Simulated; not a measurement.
# How well the gap of ZnAs2 (P2_1/c) can be computed, part 2 of 2

Aim: a best estimate of the quasiparticle gap of ZnAs2 (P2_1/c), with each correction and its cost laid out.

Density functionals, hybrids, G0W0, plane waves, PAW. Known limits of the many-body steps: not at the basis limit; no spin-orbit coupling; coarse k mesh.

So far. Step 9 (G0W0, 2×2×2 mesh, 5321 empty bands, screening to 260 …): Against the run with 2×2×2 mesh, 2813 empty bands, screening to 170 eV, hard PAW files, the gap moves by −0.017 eV. Step 10 (G0W0@r2SCAN, 2×4×4 mesh, 743 empty bands, screening to …): Against the run with 2×2×2 mesh, 743 empty bands, screening to 70 eV, hard PAW files, the gap moves by +0.05 eV.

In doubt: masses and optical values from hybrid runs of this build are listed as unsure (steps 11, 12), which bears on the screening that GW takes from such a start.

## Step 11: G0W0@HSE06, 2×2×2 mesh, 1464 empty bands, screening to 110 eV, hard PAW files

One-shot GW remembers its start. Another functional's orbitals and levels show by how much. Bands and cutoff differ from the step before, so it is read against an earlier run that matches them.

This step: G0W0 on HSE06, plane waves, PAW.

File input.yaml:

```yaml
crystal:
  lattice:
    - [9.287, 0.0, 0.0]
    - [0.0, 7.691, 0.0]
    - [-1.7036414537, 0.0, 7.8267302111]
  atoms:
    - { symbol: Zn, position: [0.3925, 0.0963, 0.2207] }
    - { symbol: Zn, position: [0.6075, 0.5963, 0.2793] }
    - { symbol: Zn, position: [0.6075, 0.9037, 0.7793] }
    - { symbol: Zn, position: [0.3925, 0.4037, 0.7207] }
    - { symbol: Zn, position: [0.0809, 0.7479, 0.3957] }
    - { symbol: Zn, position: [0.9191, 0.2479, 0.1043] }
    - { symbol: Zn, position: [0.9191, 0.2521, 0.6043] }
    - { symbol: Zn, position: [0.0809, 0.7521, 0.8957] }
    - { symbol: As, position: [0.2414, 0.4918, 0.4368] }
    - { symbol: As, position: [0.7586, 0.9918, 0.0632] }
    - { symbol: As, position: [0.7586, 0.5082, 0.5632] }
    - { symbol: As, position: [0.2414, 0.0082, 0.9368] }
    - { symbol: As, position: [0.3803, 0.4224, 0.2226] }
    - { symbol: As, position: [0.6197, 0.9224, 0.2774] }
    - { symbol: As, position: [0.6197, 0.5776, 0.7774] }
    - { symbol: As, position: [0.3803, 0.0776, 0.7226] }
    - { symbol: As, position: [0.0691, 0.2532, 0.3919] }
    - { symbol: As, position: [0.9309, 0.7532, 0.1081] }
    - { symbol: As, position: [0.9309, 0.7468, 0.6081] }
    - { symbol: As, position: [0.0691, 0.2468, 0.8919] }
    - { symbol: As, position: [0.2401, 0.013, 0.4345] }
    - { symbol: As, position: [0.7599, 0.513, 0.0655] }
    - { symbol: As, position: [0.7599, 0.987, 0.5655] }
    - { symbol: As, position: [0.2401, 0.487, 0.9345] }
kpoints:
  mp_grid: { grid: [2, 2, 2] }
hamiltonian:
  xc: hse06
  pseudopotentials: { kind: paw, source: dft }
scf:
  occupations: { method: fixed }
gw:
  n_empty_bands: 1464
  ecut_chi: 110.0
  qp_bands: [v4, c4]
  qp_kpoints: band_edges
  screening: { model: contour_deformation }
```

The run is started by

```bash
$ dft run input.yaml --threads 32 --pin off --max-ram 129024MiB --backend cuda --events-out ev --progress --plain --runs-dir out --devices 1 --max-vram 157GiB  # rebuilt from the run's record
```

Wall time 6.4 min (1 × NVIDIA GB200 with 32 threads of Arm Neoverse V2, shared host); peak memory 13 GiB; 26 min of CPU time.

Numbers from this step:

- bands summed: 1664
- RPA ε∞ on this mesh (eigenvalues): 9.990, 10.06, 15.29
- plane waves in the screening matrix: 1481
- G0W0 gap on the mesh: 1.095 eV
- k of the valence top: 0, 0, 0
- k of the conduction bottom: 0, 0, 0
- starting gap on the mesh: 0.9319 eV
- least direct G0W0 gap on the computed points: 1.095 eV

Against the run with 2×2×2 mesh, 1464 empty bands, screening to 110 eV, hard PAW files on r2SCAN, the gap moves by +0.21 eV, while the start moved by +0.44 eV.

## Step 12: G0W0@PBE0, 2×2×2 mesh, 1464 empty bands, screening to 110 eV, hard PAW files

This step: G0W0 on PBE0, plane waves, PAW.

Edit input.yaml of step 11 so:

```diff
@@ -33,3 +33,3 @@
 hamiltonian:
-  xc: hse06
+  xc: pbe0
   pseudopotentials: { kind: paw, source: dft }
```

It took 6.4 min on 1 × NVIDIA GB200 with 32 threads; peak memory 13 GiB; 27 min of CPU time.

This step gave:

```
bands summed                                 : 1664
RPA ε∞ on this mesh (eigenvalues)            : 8.181, 8.316, 10.93
plane waves in the screening matrix          : 1481
G0W0 gap on the mesh                         : 1.276 eV
k of the valence top                         : 0, 0, 0
k of the conduction bottom                   : 0, 0, 0
starting gap on the mesh                     : 1.585 eV
least direct G0W0 gap on the computed points : 1.276 eV
```

Against the run with 2×2×2 mesh, 1464 empty bands, screening to 110 eV, hard PAW files on HSE06, the gap moves by +0.18 eV, while the start moved by +0.65 eV.

## Step 13: The ladder

Times are wall times on 1 × NVIDIA GB200 with 32 threads of Arm Neoverse V2, shared host, good to a factor of about two. G0W0 rows are gaps on the mesh, lowered by the amount that the mesh misses the start's edges, a rough step that assumes the same correction there.

```csv
level,gap (eV),least direct gap (eV),time
r2SCAN,0.50,0.50,5.2 s
r2SCAN+SOC,0.48,0.48,13 s
HSE06,0.93,0.93,20 s
HSE06+SOC,0.91,0.91,98 s
"G0W0@r2SCAN (743 empty bands, hard PAW)",0.87,-,33 s
"G0W0@r2SCAN (1464 empty bands, hard PAW)",0.89,-,68 s
"G0W0@r2SCAN (2813 empty bands, hard PAW)",0.88,-,2.8 min
"G0W0@r2SCAN (5321 empty bands, hard PAW)",0.86,-,11 min
"G0W0@r2SCAN (743 empty bands, 2×4×4, hard PAW)",0.92,-,2.7 min
"G0W0@HSE06 (1464 empty bands, hard PAW)",1.10,-,6.4 min
"G0W0@PBE0 (1464 empty bands, hard PAW)",1.28,-,6.4 min
```

## Step 14: Adding up the best estimate

```
                             term      eV  running total (eV)
       G0W0 on the mesh, top rung   0.861               0.861
       to the limit (rungs level)  +0.000               0.861
shift on 2×4×4 less that on 2×2×2  +0.047               0.908
   spin-orbit change, from r2SCAN  −0.011               0.897
```

Changes that are not added in, each against a run with equal bands and cutoff:

| change | eV |
| --- | --- |
| start HSE06 | +0.21 |
| start PBE0 | +0.39 |

## Step 15: Outcome

| Property | Result |
| --- | --- |
| r2SCAN gap | 0.50 eV, direct |
| HSE06 | 0.93 eV |
| G0W0, top rung on the mesh | 0.86 eV |
| best estimate, G0W0@r2SCAN with spin-orbit change | 0.90 eV |
| GW settings of the top rung | 2×2×2 mesh, 5321 empty bands, screening to 260 eV, hard PAW files |
| known limits | one-shot GW, static lattice; coarse k mesh |

What this shows: The best estimate for G0W0@r2SCAN is 0.90 eV, direct on the mesh, against 0.48 eV at the start (both with spin-orbit coupling). The rungs lie within 0.03 eV of each other (0.867, 0.889, 0.878 and 0.861 eV), no line can be drawn, and the top one is taken as the limit, which leaves about that much open. Of the changes left open the largest, +0.39 eV, comes from starting at PBE0. Among the functionals HSE06 comes nearest: +0.02 eV from the estimate without its spin-orbit term (0.91 eV). All runs took 33 min, 93 % of it in G0W0. Against experiment, by the best estimate: the direct gap of 0.90 eV lies −0.16 eV from the measured 1.052 eV (electronic, quoted 2001); the direct gap of 0.90 eV lies −0.14 eV from the measured 1.0384 eV (exciton, quoted 2005). An exciton line or allowed optical edge lies below the quasiparticle gap by the binding energy; a forbidden edge can push the onset above it. The calculation has static nuclei and no excitons; a measured gap holds zero-point and thermal motion, which mostly lowers it. The 2×2×2 mesh is coarse for this cell (its supercell is 15 Å along the shortest edge). The RPA ε∞ on it, from the r2SCAN start, is 12.86, 14.10 and 35.46; such meshes misread the long-range screening, most where the gap is narrow. The program marks a band-edge row as in doubt, so the gap is less sure than its digits.

[Paths, hosts, dates, memory and timing lines, banners, echoed tables and standing remarks are left out of the program output.]

[Logs are printed without paths, hosts, clocks, repeated set-up lines and the standing remarks that a program may print on its own settings, such as how far it seeks lower states.]

[Runs of the session that timed out or met a known fault of the program may be left out.]

[Cells called generated may have been cut or substituted from an entry of the Crystallography Open Database or the Materials Project.]

[Hosts, paths, dates, database ids (printed as entryN), source tags and the programs' standing remarks are cut or masked in the printed files.]

[A measured exciton line marks the direct gap, and lies below it by the binding energy; an indirect gap isn't to be set against it.]
